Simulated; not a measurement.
# Angle-resolved view of bilayer T-GeI2

Wanted: the bands by layer, the work function or ionisation potential, and valence spectra of bilayer T-GeI2. Spin–orbit coupling is left out of the bands unless a step names it.

Calculated with an electronic-structure code; DFT, PBEsol, plane-wave PAW, default files, scalar-relativistic.

This is a report of a sequence of runs, with most program output left out.

## (1) Starting point

The cell holds 6 atoms: 4 I and 2 Ge. Cell: a = 4.130 Å, b = 4.130 Å, c = 25.185 Å, α = 90.0°, β = 90.0°, γ = 120.0°. It derives from GeI2. How the cell was made: sheets cut from a layered crystal; 2 sheets; fields of 0 to 0.4 V/Å follow. Regions: L1, 1 atom (1 I); L2, 1 atom (1 Ge); L3, 1 atom (1 I); rest, 3 atoms (2 I and 1 Ge). Vacuum lies along c.

Coordinates:

```cif
data_structure
_symmetry_space_group_name_H-M 'P 1'
_symmetry_Int_Tables_number 1
_cell_length_a 4.1300
_cell_length_b 4.1300
_cell_length_c 25.1850
_cell_angle_alpha 90.000
_cell_angle_beta 90.000
_cell_angle_gamma 120.000
_cell_volume 372.03
loop_
_atom_site_label
_atom_site_type_symbol
_atom_site_fract_x
_atom_site_fract_y
_atom_site_fract_z
_atom_site_occupancy
I1 I 0.33333 0.66667 0.70220 1
Ge2 Ge 0.00000 0.00000 0.63480 1
I3 I 0.66667 0.33333 0.56740 1
I4 I 0.33333 0.66667 0.43260 1
Ge5 Ge 0.00000 0.00000 0.36520 1
I6 I 0.66667 0.33333 0.29780 1
```

## (2) Relaxation

Levels and vacuum steps follow bond lengths, so the atoms are relaxed first. A dispersion term is on, which sets the spacing of the sheets.

Contents of input.yaml:

```yaml
crystal:
  lattice:
    - [4.13, 0.0, 0.0]
    - [-2.065, 3.576684918, 0.0]
    - [0.0, 0.0, 25.185]
  atoms:
    - { symbol: I, position: [0.333333333, 0.666666667, 0.702203693] }
    - { symbol: Ge, position: [0.0, 0.0, 0.634802462] }
    - { symbol: I, position: [0.666666667, 0.333333333, 0.567401231] }
    - { symbol: I, position: [0.333333333, 0.666666667, 0.432598769] }
    - { symbol: Ge, position: [0.0, 0.0, 0.365197538] }
    - { symbol: I, position: [0.666666667, 0.333333333, 0.297796307] }
kpoints:
  mp_grid: { grid: [6, 6, 1] }
scf:
  occupations: { method: fermi_dirac, width: 0.02 }
  n_extra_bands: 8
hamiltonian:
  xc: pbesol
  pseudopotentials: { kind: paw }
  dispersion: d3bj
output:
  forces: true
  write_potential: true
  volumetric_format: []
relax:
  f_tol: 0.03
  max_steps: 45
```

Started as:

```
dft run input.yaml --threads 4 --pin off --max-ram 11264MiB --backend cpu --events-out ev --progress --plain --runs-dir out
```

The job ended after 8 s (4 threads of Arm Neoverse V1, shared host; peak memory 0.85 GiB).

Step by step:

| step | energy less that of the first step (eV) | largest force component (eV/Å) |
| --- | --- | --- |
| 1 | 0.0000 | 0.3242 |
| 2 | -0.0245 | 0.2330 |
| 3 | -0.0399 | 0.0107 |
| 4 | -0.0399 | 0.0107 |

The run keeps the 12 symmetry operations that it works with, so distortions that break them were not tested.

The atoms that moved most (Å):

| atom | dx | dy | dz | length |
| --- | --- | --- | --- | --- |
| I4 | 0.000 | 0.000 | 0.145 | 0.145 |
| I3 | 0.000 | 0.000 | -0.145 | 0.145 |
| Ge2 | 0.000 | 0.000 | -0.095 | 0.095 |
| Ge5 | 0.000 | 0.000 | 0.095 | 0.095 |
| I6 | 0.000 | 0.000 | 0.045 | 0.045 |
| I1 | 0.000 | 0.000 | -0.045 | 0.045 |

Final coordinates:

```xyz
6
Lattice="4.1300 0.0000 0.0000 -2.0650 3.5767 0.0000 0.0000 0.0000 25.1850" Properties=species:S:1:pos:R:3
I     0.0000    2.3845   17.6396
Ge    0.0000    0.0000   15.8923
I     2.0650    1.1922   14.1447
I     0.0000    2.3845   11.0403
Ge    0.0000    0.0000    9.2927
I     2.0650    1.1922    7.5454
```

Numbers from this step:

* free energy: -38239.5614 eV
* Fermi energy: 1.947 eV
* symmetry operations: 12
* gap on the k-mesh: 1.946 eV
* ionisation potential, upper face: 5.555 eV
* upper vacuum level less the lowest empty level (Kohn–Sham affinity): 3.609 eV
* ionisation potential, lower face: 5.555 eV

The relaxation ends 6.7 meV an atom lower, with a largest force component of 0.011 eV/Å.

## (3) Bands by layer

This is the main run. States are solved along the surface zone's path and weighed by where they lie along the normal, since photoemission sees the top layers.

Contents of input.yaml:

```yaml
crystal:
  lattice:
    - [4.1300000002, 0.0, 0.0]
    - [-2.0650000001, 3.5766849178, 0.0]
    - [0.0, 0.0, 25.185]
  atoms:
    - { symbol: I, position: [0.3333333333, 0.6666666667, 0.7004005678] }
    - { symbol: Ge, position: [0.0, 0.0, 0.6310210216] }
    - { symbol: I, position: [0.6666666667, 0.3333333333, 0.5616307522] }
    - { symbol: I, position: [0.3333333333, 0.6666666667, 0.4383692478] }
    - { symbol: Ge, position: [0.0, 0.0, 0.3689789784] }
    - { symbol: I, position: [0.6666666667, 0.3333333333, 0.2995994322] }
kpoints:
  mp_grid: { grid: [6, 6, 1] }
scf:
  occupations: { method: fermi_dirac, width: 0.02 }
  n_extra_bands: 12
hamiltonian:
  xc: pbesol
  pseudopotentials: { kind: paw }
output:
  forces: true
  write_potential: true
  volumetric_format: []
  dos:
    projected: true
    de: 0.05
    e_range: [-30, 12]
    method: { smearing: { sigma: 0.12, scheme: gaussian } }
  eigenstates:
    kpoints:
      - [0.33333333, 0.33333333, 0.0]
      - [0.31666667, 0.31666667, 0.0]
      - [0.3, 0.3, 0.0]
      - [0.28333333, 0.28333333, 0.0]
      - [0.26666667, 0.26666667, 0.0]
      - [0.25, 0.25, 0.0]
      # [... 40 more points ...]
      - [0.36666667, 0.26666667, 0.0]
      - [0.35, 0.3, 0.0]
    e_range: [-8.0, 6.0]
    unfold:
      supercell_matrix: [[1, 0, 0], [0, 1, 0], [0, 0, 1]]
      layers:
        axis: 3
        edges: [0.140775, 0.403674, 0.403774, 0.596226, 0.596326, 0.859224]
```

Run time: 16 s. Hardware: 4 threads; peak memory 1.1 GiB; 62 s of CPU time.

This step gave:

```
free energy                                    : -38238.0758 eV
gap on the k-mesh                              : 1.947 eV
zero of energy                                 : valence-band maximum
share of occupied states in no projected shell : 0.0036 of the occupied states in the window
```

A(k,E), total over k along the path and E. Zero: valence-band maximum.

Values in eV⁻¹, 12 rows by 16 columns, each cell a mean:
```
1.0 0.7 0.3 0.2 0.1 0.2 0.4 0.3 0.1 0.2 1.2 2.1 2.3 1.7 0.5 1.0
3.8 4.3 3.9 3.5 2.4 0.4 0.1 0.2 1.5 3.3 3.7 3.9 4.0 3.9 4.4 3.8
1.0 1.2 2.0 2.3 3.6 5.6 5.2 5.3 4.5 2.7 1.9 1.9 2.0 1.8 1.0 1.0
0.0 0.1 0.1 0.1 0.1 0.2 1.0 0.5 0.2 0.1 0.1 0.1 0.1 0.1 0.1 0.0
0.1 0.1 0.1 0.1 0.2 0.2 0.2 0.2 0.2 0.1 0.1 0.1 0.1 0.1 0.1 0.1
2.1 2.0 2.0 2.0 2.1 2.1 2.0 2.2 2.1 2.1 1.4 1.0 0.7 1.2 1.8 2.0
2.2 2.2 2.2 3.3 4.7 6.1 8.4 7.9 4.9 3.1 3.7 4.3 4.1 3.6 2.0 2.1
2.0 2.2 3.4 2.7 3.7 3.3 1.2 2.0 4.0 4.4 3.9 3.7 3.6 2.3 2.1 2.0
3.6 3.8 3.1 3.8 1.5 0.2 0.1 0.1 0.8 2.0 1.7 1.4 1.4 2.8 3.5 3.5
2.3 2.2 1.5 0.2 0.1 0.0 0.0 0.0 0.0 0.2 1.4 1.9 1.8 1.9 2.2 2.4
0.1 0.1 0.0 0.0 0.0 0.0 0.0 0.0 0.0 0.0 0.0 0.1 0.1 0.1 0.1 0.1
0.0 0.0 0.0 0.0 0.0 0.1 0.2 0.2 0.1 0.0 0.0 0.0 0.0 0.0 0.0 0.0
```
Columns: k along the path (Å⁻¹) from 0 to 2.40; rows upwards: E (eV) from -6.71 to 4.97.

A(k,E), top over k along the path and E. Zero: valence-band maximum.

Ten even steps from '_' (0.00 eV⁻¹) to '@' (3.57 eV⁻¹), each cell a mean:
```
______________________________________..::::::::::..________
..::::::________________________________....::::........::..
========++==--::________________....::::::::::::::::----==++
----::::::----======..________--++++**====++++==++**++++----
____..::::--::==++**%%##%%####**----::::....::::....________
____________________::------::::..__________________________
____________________________________________________________
____________________________________________________________
____________________________________________________________
..........::::::--::::......::::::....____________________..
::::::......__________....::..____..::::......__..::::::::::
______........::--++++%%@@%%++==------==--------::..________
::::--::....--==----++++--++**++::....::--------------::::::
::::::::----::::--++::______::--==++==--::..........::----::
______::::....--==..__......__..::::::::::--======--..______
..::--------==::________________..................::----::..
**++==----::..______________________..::..__________..--++**
__......________________________________..::::::::::::....__
____________________________________________________________
____________________________________________________________
____________________________________________________________
____________________________________________________________
```
Columns: k along the path (Å⁻¹) from 0 to 2.40; rows upwards: E (eV) from -6.71 to 4.97.

A(k,E), middle over k along the path and E. Zero: valence-band maximum.

Values in eV⁻¹, 12 rows by 16 columns, each cell a mean:
```
0.35 0.23 0.08 0.04 0.03 0.02 0.02 0.02 0.02 0.07 0.46 0.68 0.77 0.59 0.16 0.36
0.99 1.17 1.11 1.00 0.68 0.11 0.03 0.04 0.41 0.85 0.95 0.99 1.04 1.08 1.24 1.02
0.25 0.27 0.43 0.50 0.83 1.37 1.21 1.28 1.09 0.69 0.57 0.61 0.65 0.53 0.24 0.25
0.01 0.02 0.02 0.02 0.03 0.06 0.30 0.14 0.04 0.03 0.02 0.02 0.02 0.02 0.02 0.01
0.02 0.03 0.03 0.04 0.07 0.08 0.06 0.07 0.07 0.04 0.02 0.02 0.02 0.02 0.02 0.02
0.82 0.77 0.75 0.76 0.78 0.77 0.75 0.82 0.81 0.75 0.52 0.37 0.26 0.46 0.70 0.79
0.92 0.96 0.93 1.45 1.93 2.40 3.13 2.99 1.97 1.34 1.56 1.73 1.62 1.45 0.88 0.90
0.69 0.75 1.23 0.96 1.21 1.26 0.58 0.83 1.41 1.53 1.30 1.28 1.23 0.76 0.75 0.70
1.24 1.31 1.01 1.39 0.69 0.09 0.04 0.05 0.40 0.78 0.65 0.61 0.60 1.07 1.24 1.22
0.98 0.94 0.68 0.08 0.02 0.01 0.01 0.01 0.02 0.09 0.57 0.73 0.69 0.73 0.83 0.97
0.02 0.02 0.02 0.01 0.01 0.01 0.01 0.01 0.01 0.01 0.02 0.03 0.04 0.03 0.02 0.02
0.01 0.01 0.01 0.01 0.01 0.03 0.05 0.04 0.02 0.01 0.01 0.01 0.01 0.01 0.01 0.01
```
Columns: k along the path (Å⁻¹) from 0 to 2.40; rows upwards: E (eV) from -6.71 to 4.97.

Peaks of A(k,E) at the labelled points: for each region the eleven nearest the zero at most, each over 6 % of that point's highest, and the highest may be left out; weight and spread sum the levels within three half widths or 0.3 eV, so near peaks share levels. Peaks of the spectral function, the first 40 of 95 rows:

| point | weight on | E (eV) | A (1/eV) | weight near the peak | rms spread of levels (eV) |
| --- | --- | --- | --- | --- | --- |
| K | total | -4.03 | 13.23 | 2 | 0 |
| K | total | -3.69 | 18.6 | 4 | 0.095 |
| K | total | -3.49 | 7.339 | 4 | 0.095 |
| K | total | -2.13 | 12.76 | 2 | 0 |
| K | total | -1.51 | 12.56 | 2 | 0 |
| K | total | -0.83 | 6.298 | 1 | 0 |
| K | total | -0.33 | 6.453 | 1 | 0 |
| K | total | 3.07 | 12.69 | 2 | 0 |
| K | total | 3.79 | 14.97 | 3 | 0.032 |
| K | total | 4.21 | 6.527 | 1 | 0 |
| K | top | -4.03 | 3.726 | 0.559 | 0 |
| K | top | -3.69 | 6.336 | 1.318 | 0.092 |
| K | top | -3.49 | 2.266 | 1.318 | 0.092 |
| K | top | -2.13 | 4.184 | 0.657 | 0 |
| K | top | -1.51 | 3.57 | 0.568 | 0 |
| K | top | -0.83 | 1.921 | 0.305 | 0 |
| K | top | -0.33 | 1.917 | 0.297 | 0 |
| K | top | 3.07 | 4.81 | 0.758 | 0 |
| K | top | 3.79 | 5.615 | 1.1 | 0.032 |
| K | top | 4.21 | 2.113 | 0.322 | 0 |
| K | middle | -4.03 | 5.772 | 0.88 | 0 |
| K | middle | -3.71 | 6.105 | 1.363 | 0.101 |
| K | middle | -3.49 | 2.803 | 1.363 | 0.101 |
| K | middle | -2.13 | 4.386 | 0.686 | 0 |
| K | middle | -1.51 | 5.411 | 0.864 | 0 |
| K | middle | -0.83 | 2.454 | 0.389 | 0 |
| K | middle | -0.33 | 2.617 | 0.406 | 0 |
| K | middle | 3.07 | 3.065 | 0.482 | 0 |
| K | middle | 3.79 | 3.729 | 0.797 | 0.034 |
| K | middle | 4.21 | 2.294 | 0.355 | 0 |
| Γ | total | -2.55 | 6.447 | 1 | 0 |
| Γ | total | -1.67 | 7.09 | 1 | 0 |
| Γ | total | -1.35 | 16.2 | 6 | 0.113 |
| Γ | total | -1.27 | 16.57 | 8 | 0.145 |
| Γ | total | -1.09 | 16.97 | 9 | 0.162 |
| Γ | total | -0.99 | 17.5 | 7 | 0.129 |
| Γ | total | -0.09 | 6.304 | 1 | 0 |
| Γ | total | 1.95 | 7.019 | 2 | 0.086 |
| Γ | total | 2.11 | 7.071 | 2 | 0.086 |
| Γ | total | 2.53 | 14.06 | 4 | 0.067 |

The DOS has structure finer than the step of the table below, so its rows give means over 1 eV, whole bins alone (the curve runs from -26.2 to 6.32 eV). Peaks (eV: height): total -24.3: 88.5, -12.1: 14.0; I 5p -3.2: 5.62, -1.9: 8.69, -1.5: 9.20, -0.6: 4.32; I 5s -12.1: 13.1; Ge 4s -7.8: 5.31, -7.4: 2.77, -0.6: 1.09; Ge 4p -12.3: 0.939, -3.2: 1.86, 3.0: 6.07.

DOS against E, zero at the valence-band maximum; means over each step; values in states/eV/cell:

| E (eV) | total | I 5p | I 5s | Ge 4s | Ge 4p | Ge 3d |
| --- | --- | --- | --- | --- | --- | --- |
| -25 | 0.282 | 5.1e-5 | 2.7e-5 | 0 | 0 | 0.282 |
| -24 | 19.7 | 0.00326 | 0.00167 | 5.6e-6 | 1.5e-4 | 19.7 |
| -23 | 0 | 0 | 0 | 0 | 0 | 0 |
| -22 | 0 | 0 | 0 | 0 | 0 | 0 |
| -21 | 0 | 0 | 0 | 0 | 0 | 0 |
| -20 | 0 | 0 | 0 | 0 | 0 | 0 |
| -19 | 0 | 0 | 0 | 0 | 0 | 0 |
| -18 | 0 | 0 | 0 | 0 | 0 | 0 |
| -17 | 0 | 0 | 0 | 0 | 0 | 0 |
| -16 | 0 | 0 | 0 | 0 | 0 | 0 |
| -15 | 0 | 0 | 0 | 0 | 0 | 0 |
| -14 | 0.00175 | 2.0e-5 | 0.00143 | 3.0e-4 | 6.6e-6 | 0 |
| -13 | 2.06 | 0.0450 | 1.68 | 0.210 | 0.129 | 0 |
| -12 | 5.94 | 0.0292 | 5.44 | 0.0729 | 0.389 | 0.00168 |
| -11 | 0 | 0 | 0 | 0 | 0 | 0 |
| -10 | 0 | 0 | 0 | 0 | 0 | 0 |
| -9 | 0 | 0 | 0 | 0 | 0 | 0 |
| -8 | 2.14 | 0.490 | 0.0932 | 1.55 | 2.4e-4 | 0 |
| -7 | 1.86 | 0.423 | 0.256 | 1.17 | 4.4e-4 | 0 |
| -6 | 1.2e-4 | 2.8e-5 | 2.4e-5 | 6.5e-5 | 0 | 0 |
| -5 | 0.168 | 0.109 | 0.00215 | 1.8e-4 | 0.0554 | 0 |
| -4 | 3.59 | 2.42 | 0.0561 | 0.0131 | 1.08 | 2.3e-4 |
| -3 | 5.44 | 3.94 | 0.0795 | 0.0490 | 1.34 | 3.6e-4 |
| -2 | 7.08 | 6.17 | 0.0481 | 0.0782 | 0.733 | 0.00149 |
| -1 | 5.68 | 5.08 | 0.0128 | 0.396 | 0.124 | 0.00122 |
| 0 | 2.04 | 1.57 | 0.00337 | 0.415 | 0.0307 | 0 |
| 1 | 0 | 0 | 0 | 0 | 0 | 0 |
| 2 | 0.672 | 0.106 | 0.0427 | 8.3e-4 | 0.489 | 0 |
| 3 | 7.66 | 2.07 | 0.185 | 0.00642 | 4.84 | 0 |
| 4 | 3.77 | 1.22 | 0.0730 | 0.00229 | 2.08 | 0 |
| 5 | 2.45 | 0.0412 | 0.00125 | 0.00177 | 0.0306 | 0 |

Sums over each group's atoms; a table of it gives point samples, which can step over narrow peaks. Table of DOS of the group by E, zero at the valence-band maximum; 7 of 12 lines; values in states/eV:

| E (eV) | other layers: I 5p | layer 1: I 5p | layer 3: I 5p | other layers: I 5s | layer 2: Ge 4s | other layers: Ge 4s | layer 2: Ge 4p |
| --- | --- | --- | --- | --- | --- | --- | --- |
| -26 | 0 | 0 | 0 | 0 | 0 | 0 | 0 |
| -24 | 8.1e-4 | 4.0e-4 | 4.1e-4 | 4.0e-4 | 0 | 0 | 3.8e-5 |
| -22 | 0 | 0 | 0 | 0 | 0 | 0 | 0 |
| -20 | 0 | 0 | 0 | 0 | 0 | 0 | 0 |
| -18 | 0 | 0 | 0 | 0 | 0 | 0 | 0 |
| -16 | 0 | 0 | 0 | 0 | 0 | 0 | 0 |
| -14 | 0 | 0 | 0 | 0 | 0 | 0 | 0 |
| -12 | 0.0142 | 0.00557 | 0.00860 | 4.00 | 0.0351 | 0.0351 | 0.217 |
| -10 | 0 | 0 | 0 | 0 | 0 | 0 | 0 |
| -8 | 0.179 | 0.0875 | 0.0913 | 0.0200 | 0.572 | 0.572 | 6.7e-5 |
| -6 | 0 | 0 | 0 | 0 | 0 | 0 | 0 |
| -4 | 1.16 | 0.561 | 0.595 | 0.0303 | 0.00123 | 0.00123 | 0.557 |
| -2 | 3.55 | 2.17 | 1.37 | 0.0351 | 0.0409 | 0.0409 | 0.391 |
| 0 | 0.805 | 0.380 | 0.425 | 0.00216 | 0.219 | 0.219 | 0.0138 |
| 2 | 0.0189 | 0.00872 | 0.0102 | 0.0167 | 2.2e-4 | 2.2e-4 | 0.124 |
| 4 | 0.688 | 0.300 | 0.389 | 0.0354 | 0.00146 | 0.00146 | 1.03 |
| 6 | 0.00814 | 0.00286 | 0.00528 | 2.4e-4 | 4.0e-4 | 4.0e-4 | 0.00683 |

Simulated valence spectra by photon energy, shown to 13 eV, since a deeper line would dwarf them at some energies; the 100 % can be that line's tail at the edge; this run's widths, added to any smearing of the DOS itself: Gaussian 0.2 eV, Lorentzian 0.1 eV. Table of intensity by binding energy, zero at the valence-band maximum; values in % of the maximum within 13 eV:

| binding energy (eV) | 21.2 eV | 100 eV | 1486.7 eV | 2150 eV | 8047.8 eV |
| --- | --- | --- | --- | --- | --- |
| -1.0 | 0.716 | 0.269 | 0.490 | 0.466 | 0.289 |
| -0.5 | 1.58 | 0.571 | 1.10 | 1.05 | 0.659 |
| 0.0 | 20.3 | 7.53 | 15.0 | 14.5 | 9.29 |
| 0.5 | 42.5 | 15.3 | 30.6 | 29.4 | 18.7 |
| 1.0 | 64.1 | 18.8 | 39.1 | 37.4 | 22.8 |
| 1.5 | 92.8 | 25.1 | 56.1 | 53.7 | 32.4 |
| 2.0 | 94.4 | 27.6 | 53.2 | 50.2 | 29.4 |
| 2.5 | 55.7 | 15.8 | 33.8 | 31.8 | 18.4 |
| 3.0 | 54.5 | 15.6 | 34.7 | 32.8 | 19.1 |
| 3.5 | 44.0 | 12.1 | 28.7 | 27.1 | 15.8 |
| 4.0 | 34.5 | 9.88 | 22.0 | 20.5 | 11.7 |
| 4.5 | 14.2 | 3.96 | 9.43 | 8.85 | 5.08 |
| 5.0 | 1.36 | 0.499 | 0.969 | 0.910 | 0.548 |
| 5.5 | 0.649 | 0.339 | 0.548 | 0.517 | 0.334 |
| 6.0 | 0.481 | 0.373 | 0.539 | 0.513 | 0.360 |
| 6.5 | 0.650 | 0.851 | 1.18 | 1.14 | 0.881 |
| 7.0 | 5.54 | 9.87 | 13.8 | 13.5 | 10.9 |
| 7.5 | 9.84 | 17.9 | 25.8 | 25.2 | 19.8 |
| 8.0 | 4.88 | 8.16 | 12.1 | 11.8 | 9.04 |
| 8.5 | 0.364 | 0.627 | 0.817 | 0.789 | 0.610 |
| 9.0 | 0.188 | 0.379 | 0.428 | 0.409 | 0.324 |
| 9.5 | 0.131 | 0.347 | 0.353 | 0.337 | 0.279 |
| 10.0 | 0.101 | 0.393 | 0.378 | 0.362 | 0.316 |
| 10.5 | 0.0830 | 0.535 | 0.506 | 0.490 | 0.450 |
| 11.0 | 0.0701 | 0.936 | 0.897 | 0.881 | 0.845 |
| 11.5 | - | 3.01 | 2.94 | 2.92 | 2.89 |
| 12.0 | - | 78.7 | 76.8 | 76.8 | 76.7 |
| 12.5 | - | 41.1 | 44.3 | 44.3 | 44.1 |

Maxima picked by a test of local sharpness, so broad peaks and shoulders can be missing; peaks within 0.45 eV of a curve's cut are left out. Valence peaks, by row:

| photon energy (eV) | binding energy (eV) | height (% of the maximum within 13 eV) | main shell | its share (%) |
| --- | --- | --- | --- | --- |
| 21.2 | 7.759 | 13.82 | I 5p | 99.7 |
| 21.2 | 4.059 | 35.62 | I 5p | 86.88 |
| 21.2 | 3.159 | 63.24 | I 5p | 90.36 |
| 21.2 | 1.909 | 100 | I 5p | 96.89 |
| 21.2 | 1.509 | 93.48 | I 5p | 98.81 |
| 21.2 | 0.5588 | 44.32 | I 5p | 99.12 |
| 100 | 24.26 | 2910 | Ge 3d | 100 |
| 100 | 12.11 | 100 | I 5s | 98.17 |
| 100 | 7.759 | 23.47 | Ge 4s | 75.82 |
| 100 | 7.409 | 18.08 | Ge 4s | 65.95 |
| 100 | 4.059 | 10.12 | I 5p | 78.01 |
| 100 | 3.209 | 18.07 | I 5p | 81.67 |
| 100 | 1.909 | 28.8 | I 5p | 92.97 |
| 100 | 1.509 | 25.25 | I 5p | 94.15 |
| 100 | 0.5588 | 15.9 | I 5p | 71.94 |
| 1487 | 24.26 | 759.6 | Ge 3d | 99.98 |
| 1487 | 12.16 | 100 | I 5s | 96.42 |
| 1487 | 7.759 | 34.75 | Ge 4s | 71.14 |
| 1487 | 4.059 | 22.83 | I 5p | 80.13 |
| 1487 | 3.159 | 40.06 | I 5p | 83.94 |
| 1487 | 1.859 | 57.08 | I 5p | 93.53 |
| 1487 | 1.509 | 56.51 | I 5p | 95.92 |
| 1487 | 0.5588 | 31.78 | I 5p | 80.28 |
| 2150 | 24.26 | 399.6 | Ge 3d | 99.97 |
| 2150 | 12.16 | 100 | I 5s | 96.94 |
| 2150 | 7.759 | 33.94 | Ge 4s | 71.42 |
| 2150 | 4.059 | 21.37 | I 5p | 82.36 |
| 2150 | 3.159 | 37.75 | I 5p | 85.63 |
| 2150 | 1.859 | 54 | I 5p | 94.12 |
| 2150 | 1.509 | 54.17 | I 5p | 96.15 |
| 2150 | 0.5588 | 30.56 | I 5p | 80.08 |
| 8048 | 24.26 | 28.23 | Ge 3d | 99.69 |
| 8048 | 12.16 | 100 | I 5s | 98.56 |
| 8048 | 7.759 | 26.13 | Ge 4s | 74.52 |
| 8048 | 7.409 | 19.94 | Ge 4s | 65.4 |
| 8048 | 4.059 | 12.2 | I 5p | 86.97 |
| 8048 | 3.159 | 21.97 | I 5p | 88.62 |
| 8048 | 1.859 | 31.72 | I 5p | 94.84 |
| 8048 | 1.509 | 32.69 | I 5p | 95.89 |
| 8048 | 0.5588 | 19.47 | I 5p | 75.44 |

From the valence-band maximum. Planar mean, electrostatic potential against z:

| z (Å) | planar mean, electrostatic potential (eV) |
| --- | --- |
| 0 | 5.56 |
| 1 | 5.56 |
| 2 | 5.56 |
| 3 | 5.56 |
| 4 | 5.55 |
| 5 | 5.53 |
| 6 | 5.01 |
| 7 | -0.748 |
| 8 | -1.91 |
| 9 | -3.54 |
| 10 | -1.72 |
| 11 | -0.875 |
| 12 | 2.27 |
| 13 | 3.60 |
| 14 | -0.824 |
| 15 | -1.62 |
| 16 | -4.16 |
| 17 | -1.94 |
| 18 | -0.975 |
| 19 | 4.60 |
| 20 | 5.51 |
| 21 | 5.55 |
| 22 | 5.56 |
| 23 | 5.56 |
| 24 | 5.56 |
| 25 | 5.56 |

(Continued in part 2 of 2.)

[Logs are printed without paths, hosts, clocks, repeated set-up lines and the standing remarks that a program may print on its own settings, such as how far it seeks lower states.]

[Hosts, paths, dates, database ids (printed as entryN), source tags and the programs' standing remarks are cut or masked in the printed files.]

[Maps of the electrostatic potential energy from the program leave out the sawtooth potential of an applied field or a dipole correction, so their vacuum need not be flat; work functions include it.]
